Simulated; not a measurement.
# VO2: which magnetic order is lowest, part 2 of 2

Does VO2 prefer parallel or opposed moments?

Plane-wave spin-polarised DFT; first run at LDA with U = 4.16 eV on V d; each input names its own settings.

So far, largest site moment (μB): step 2 (start 1: ferro ++) 0.858; step 3 (order 2, typed as antiferro q=(1/2,1/2,1/2) +−+−) 0.791.

The database entry behind the starting cell differs from later determinations by our own check (a about 0.6 % short), so it need not match the best structure at ambient conditions.

In doubt: couplings from runs with rigid moments are approximate, which bears on exchange couplings and what follows from them.

**4. Run 3 (antiferro +−)**

Level of this step: LDA with U = 4.16 eV on V d; plane-wave spin-polarised DFT, collinear, default PAW files, self-consistent single point.

A self-consistent run from these starting moments shows which magnetic state they lead to.

To compare like with like, the orbital state of the lowest run so far is carried over.

input.yaml

```yaml
crystal:
  lattice:
    - [4.53, 0.0, 0.0]
    - [0.0, 4.53, 0.0]
    - [0.0, 0.0, 2.869]
  atoms:
    - { symbol: V, position: [0.0, 0.0, 0.0], spin: 2.0 }
    - { symbol: V, position: [0.5, 0.5, 0.5], spin: -2.0 }
    - { symbol: O, position: [0.305, 0.305, 0.0] }
    - { symbol: O, position: [0.195, 0.805, 0.5] }
    - { symbol: O, position: [0.695, 0.695, 0.0] }
    - { symbol: O, position: [0.805, 0.195, 0.5] }
magnetization:
  spin_polarized: true
kpoints:
  mp_grid: { grid: [6, 6, 10] }
hamiltonian:
  xc: lda
  hubbard:
    occupation_matrices:
      a0_more:
        matrix:
          - [0.815, 0.0, 0.0, 0.0008, 0.2665]
          - [0.0, 0.2728, -0.0652, 0.0, 0.0]
          - [0.0, -0.0652, 0.2728, 0.0, 0.0]
          - [0.0008, 0.0, 0.0, 0.2089, 0.0005]
          - [0.2665, 0.0, 0.0, 0.0005, 0.5482]
      a0_less:
        matrix:
          - [0.1576, 0.0, 0.0, 0.0, -0.089]
          - [0.0, 0.2307, -0.0718, 0.0, 0.0]
          - [0.0, -0.0718, 0.2307, 0.0, 0.0]
          - [0.0, 0.0, 0.0, 0.1559, 0.0]
          - [-0.089, 0.0, 0.0, 0.0, 0.2415]
      a1_more:
        matrix:
          - [0.815, 0.0, 0.0, 0.0008, -0.2665]
          - [0.0, 0.2728, 0.0652, 0.0, 0.0]
          - [0.0, 0.0652, 0.2728, 0.0, 0.0]
          - [0.0008, 0.0, 0.0, 0.2089, -0.0005]
          - [-0.2665, 0.0, 0.0, -0.0005, 0.5482]
      a1_less:
        matrix:
          - [0.1576, 0.0, 0.0, 0.0, 0.089]
          - [0.0, 0.2307, 0.0718, 0.0, 0.0]
          - [0.0, 0.0718, 0.2307, 0.0, 0.0]
          - [0.0, 0.0, 0.0, 0.1559, 0.0]
          - [0.089, 0.0, 0.0, 0.0, 0.2415]
    sites:
      - { site: 0, l: d, u_eff: 4.16, starting_ns: [{ spin: up, occupation_matrix: a0_more }, { spin: down, occupation_matrix: a0_less }] }
      - { site: 1, l: d, u_eff: 4.16, starting_ns: [{ spin: up, occupation_matrix: a1_less }, { spin: down, occupation_matrix: a1_more }] }
    projectors: ortho-atomic
scf:
  occupations: { method: fermi_dirac, width: 0.1 }
  lower_state_search: "off"
checkpoint:
  write: ground.run
  compress: false
  write_wavefunctions: false
  write_every: 100000
```

Command:

```sh
$ dft run input.yaml --threads 4 --pin off --max-ram 8192MiB --backend cpu --events-out ev --progress --plain --runs-dir out
```

Numbers of over 12 decimals in the logs are rounded to 6 here.

The program printed:

```text
[...]
Crystal: 6 atoms, lattice volume = 58.874 Å³
Basis set: ecut = 420 eV, 1153 PW (Γ)
Bands: 33, of which v1, the nominal top of the filled ones, is band 25 counted from 1 (24 counted from 0)
Symmetry: 4 space group operations
k-points: 120 of 360
[...]
Starting moments: Σ|m| = 4 μB on 2 of 6 sites
[...]
Free energy (F): -7938.635019 eV
[...]
Internal energy: -7938.634244 eV  (E = F + TS)
E sigma→0 (E₀):  -7938.634631 eV
Entropy (-TS):   -0.000775 eV (-0.129 meV/atom)
Fermi energy:    10.416388 eV
[...]
--- Specified on-site occupations, and those of the state reported ---
  electrons in the specified blocks: 6.2682 specified, 6.2640 found
[...]
Occupation matrices written to <dir>
[key lines of the parts left out:]
SCF converged after 13 iterations
Magnetization: -0.0000 μB (25.0000 up, 25.0000 down)
```

Run time: 7.4 s. Hardware: 4 threads of Arm Neoverse V2, shared host; peak memory 0.66 GiB.

Site moment by atom:

| atom | site moment (μB) |
| --- | --- |
| V1 | 0.799 |
| V2 | -0.799 |
| O3 | -0.012 |
| O4 | 0.012 |
| O5 | -0.012 |
| O6 | 0.012 |

The run ends antiferromagnetic, with moments up to 0.799 μB, 7.22 meV an atom above the first run in free energy.

**5. Start 4: antiferro q=(1/2,1/2,0) +−+−**

The density is converged from the given moments; the state reached depends on that start.

The shells start from the occupation matrices of the lowest run so far, in the hope that the orders share one orbital state.

The cell is doubled to 12 atoms to hold this order.

Changes to input.yaml since step 4:

```diff
@@ -2,4 +2,4 @@
   lattice:
-    - [4.53, 0.0, 0.0]
-    - [0.0, 4.53, 0.0]
+    - [9.06, 0.0, 0.0]
+    - [4.53, 4.53, 0.0]
     - [0.0, 0.0, 2.869]
@@ -7,6 +7,12 @@
     - { symbol: V, position: [0.0, 0.0, 0.0], spin: 2.0 }
+    - { symbol: V, position: [0.5, 0.0, 0.0], spin: -2.0 }
+    - { symbol: V, position: [0.0, 0.5, 0.5], spin: 2.0 }
     - { symbol: V, position: [0.5, 0.5, 0.5], spin: -2.0 }
-    - { symbol: O, position: [0.305, 0.305, 0.0] }
+    - { symbol: O, position: [0.0, 0.305, 0.0] }
+    - { symbol: O, position: [0.5, 0.305, 0.0] }
+    - { symbol: O, position: [0.695, 0.805, 0.5] }
     - { symbol: O, position: [0.195, 0.805, 0.5] }
-    - { symbol: O, position: [0.695, 0.695, 0.0] }
+    - { symbol: O, position: [0.0, 0.695, 0.0] }
+    - { symbol: O, position: [0.5, 0.695, 0.0] }
+    - { symbol: O, position: [0.305, 0.195, 0.5] }
     - { symbol: O, position: [0.805, 0.195, 0.5] }
@@ -15,3 +21,3 @@
 kpoints:
-  mp_grid: { grid: [6, 6, 10] }
+  mp_grid: { grid: [3, 6, 10] }
 hamiltonian:
@@ -50,3 +56,5 @@
       - { site: 0, l: d, u_eff: 4.16, starting_ns: [{ spin: up, occupation_matrix: a0_more }, { spin: down, occupation_matrix: a0_less }] }
-      - { site: 1, l: d, u_eff: 4.16, starting_ns: [{ spin: up, occupation_matrix: a1_less }, { spin: down, occupation_matrix: a1_more }] }
+      - { site: 1, l: d, u_eff: 4.16, starting_ns: [{ spin: up, occupation_matrix: a0_less }, { spin: down, occupation_matrix: a0_more }] }
+      - { site: 2, l: d, u_eff: 4.16, starting_ns: [{ spin: up, occupation_matrix: a1_more }, { spin: down, occupation_matrix: a1_less }] }
+      - { site: 3, l: d, u_eff: 4.16, starting_ns: [{ spin: up, occupation_matrix: a1_less }, { spin: down, occupation_matrix: a1_more }] }
     projectors: ortho-atomic
```

The program printed:

```text
[...]
Crystal: 12 atoms, lattice volume = 117.749 Å³
Basis set: ecut = 420 eV, 2301 PW (Γ)
Bands: 66, of which v1, the nominal top of the filled ones, is band 50 counted from 1 (49 counted from 0)
Symmetry: 4 space group operations
k-points: 60 of 180
[...]
Starting moments: Σ|m| = 8 μB on 4 of 12 sites
[...]
Free energy (F): -15877.311419 eV
[...]
Internal energy: -15877.308926 eV  (E = F + TS)
E sigma→0 (E₀):  -15877.310172 eV
Entropy (-TS):   -0.002493 eV (-0.208 meV/atom)
Fermi energy:    10.360881 eV
[...]
--- Specified on-site occupations, and those of the state reported ---
  electrons in the specified blocks: 12.5364 specified, 12.5307 found
[...]
Occupation matrices written to <dir>
[key lines of the parts left out:]
SCF converged after 14 iterations
Magnetization: 0.0000 μB (50.0000 up, 50.0000 down)
```

It took 10 s on 4 threads; peak memory 1 GiB.

The run ends antiferromagnetic, with moments up to 0.857 μB, 3.78 meV an atom above the first run in free energy.

**6. Run 5 (antiferro q=(0,1/2,1/2) +−+−)**

The shells start from the occupation matrices of the lowest run so far, in the hope that the orders share one orbital state.

This order needs a doubled cell of 12 atoms.

This run holds the same structure in another cell (a 9.060 → 4.530 Å, b 6.406 → 9.060 Å, c 2.869 → 5.362 Å, α 90.0 → 32.3°, γ 45.0 → 90.0°).

input.yaml, the sections that differ from step 5:

```yaml
crystal:
  lattice:
    - [4.53, 0.0, 0.0]
    - [0.0, 9.06, 0.0]
    - [0.0, 4.53, 2.869]
  atoms:
    - { symbol: V, position: [0.0, 0.0, 0.0], spin: 2.0 }
    - { symbol: V, position: [0.0, 0.5, 0.0], spin: -2.0 }
    - { symbol: V, position: [0.5, 0.0, 0.5], spin: 2.0 }
    - { symbol: V, position: [0.5, 0.5, 0.5], spin: -2.0 }
    - { symbol: O, position: [0.305, 0.1525, 0.0] }
    - { symbol: O, position: [0.305, 0.6525, 0.0] }
    - { symbol: O, position: [0.195, 0.1525, 0.5] }
    - { symbol: O, position: [0.195, 0.6525, 0.5] }
    - { symbol: O, position: [0.695, 0.3475, 0.0] }
    - { symbol: O, position: [0.695, 0.8475, 0.0] }
    - { symbol: O, position: [0.805, 0.8475, 0.5] }
    - { symbol: O, position: [0.805, 0.3475, 0.5] }
kpoints:
  mp_grid: { grid: [6, 6, 9] }
# magnetization, hamiltonian, scf, checkpoint: as in step 5
```

The program printed:

```text
[...]
Crystal: 12 atoms, lattice volume = 117.749 Å³
Basis set: ecut = 420 eV, 2309 PW (Γ)
Bands: 66, of which v1, the nominal top of the filled ones, is band 50 counted from 1 (49 counted from 0)
Symmetry: 4 space group operations
[...]
k-points: 112 of 324
[...]
Starting moments: Σ|m| = 8 μB on 4 of 12 sites
[...]
Free energy (F): -15877.347972 eV
[...]
Internal energy: -15877.346630 eV  (E = F + TS)
E sigma→0 (E₀):  -15877.347301 eV
Entropy (-TS):   -0.001342 eV (-0.112 meV/atom)
Fermi energy:    10.352731 eV
[...]
--- Specified on-site occupations, and those of the state reported ---
  electrons in the specified blocks: 12.5364 specified, 12.5328 found
[...]
Occupation matrices written to <dir>
[key lines of the parts left out:]
SCF converged after 16 iterations
Magnetization: 0.0000 μB (50.0000 up, 50.0000 down)
```

The job ended after 20 s (4 threads; peak memory 1.5 GiB; 77 s of CPU time).

The run ends antiferromagnetic, with moments up to 0.790 μB, 0.730 meV an atom above the first run in free energy.

**7. Ranking**

Lowest of the starts tried; no proof of the ground state. Ranking, by row:

| typed order | final state | order kept | energy over the lowest (meV an atom) | energy (meV a magnetic atom) | largest moment (μB) | net moment (μB a cell) | atoms |
| --- | --- | --- | --- | --- | --- | --- | --- |
| ferro ++ | ferromagnetic | yes | 0 | 0 | 0.858 | 2 | 6 |
| antiferro q=(0,1/2,1/2) +-+- | antiferromagnetic | yes | 0.73 | 2.19 | 0.79 | 0 | 12 |
| antiferro q=(1/2,1/2,1/2) +-+- | antiferromagnetic | yes | 1.791 | 5.374 | 0.791 | 0 | 12 |
| antiferro q=(1/2,1/2,0) +-+- | antiferromagnetic | yes | 3.776 | 11.33 | 0.857 | 0 | 12 |
| antiferro +- | antiferromagnetic | yes | 7.224 | 21.67 | 0.799 | 0 | 6 |

**8. Against a Heisenberg model**

Couplings from a run on the lowest state (rigid moments), the nearest shells, then any above a tenth of the largest J:

| pair | distance (Å) | mean J (meV) | range within the shell (meV) |
| --- | --- | --- | --- |
| V–V | 2.87 | -0.632 | 0 |
| V–V | 3.51 | 1.50 | 0 |
| V–V | 4.53 | 0.0411 | 0 |
| V–V | 5.36 | -0.0402 | 0.039 |
| V–V | 5.74 | -0.445 | 0 |
| V–V | 6.41 | -0.379 | 0.78 |
| V–V | 7.02 | -0.0373 | 0.053 |
| V–V | 7.30 | 1.4e-4 | 0 |

With E = −Σ J e·e over ordered pairs, summed pair by pair out to 10.54 Å, the orders cost (meV a magnetic atom):

| typed order | self-consistent | from the couplings |
| --- | --- | --- |
| ferro ++ | 0.0 | 0.0 |
| antiferro q=(0,1/2,1/2) +-+- | 2.2 | 6.2 |
| antiferro q=(1/2,1/2,1/2) +-+- | 5.4 | 8.9 |
| antiferro q=(1/2,1/2,0) +-+- | 11.3 | 11.7 |
| antiferro +- | 21.7 | 23.2 |

**9. What came out**

* lowest state found: ferromagnetic (typed ferro ++)
* largest site moment in that state: 0.858 μB
* net moment a cell in that state: 2 μB
* next state: antiferromagnetic, 2.19 meV a magnetic atom higher

Of the runs that finished, the ferromagnetic state from the start «ferro ++» lies lowest, with moments up to 0.858 μB, 2.2 meV a magnetic atom below the next, an antiferromagnetic state. A coupling run on the lowest state with moments reads a negative rotation (-1.7 meV a cell at q = (0.00, 0.00, 0.20) of its cell, a point of a coarse mesh), so another order, collinear or not, may lie lower; for orders in the ranking the self-consistent energies outweigh this reading. The couplings rank the orders as the self-consistent runs do; the largest miss is 3.99 meV, on an order at 2.19 meV. These are free energies at a smearing of 0.1 eV; extrapolated to zero width the step to the next state is 1.78 meV a magnetic atom.

**Limits.** The k meshes of the cells are not all equivalent, which blurs small differences. Only 5 distinct end states were reached, which is no proof of the ground state: further patterns and wavevectors are not in the ranking. The cell is a database entry; whether it is the phase that this substance takes at low temperature was not checked, so the results belong to this structure alone.

[Logs and program files are shortened in this print: banners, set-up blocks, solver, clock and traceback lines can be left out without a mark of their own.]

[Logs are printed without paths, hosts, clocks, repeated set-up lines and the standing remarks that a program may print on its own settings, such as how far it seeks lower states.]

[Hosts, paths, dates, database ids (printed as entryN), source tags and the programs' standing remarks are cut or masked in the printed files.]

[Where a cell is said to come from a database of computed structures, the database is the Materials Project.]
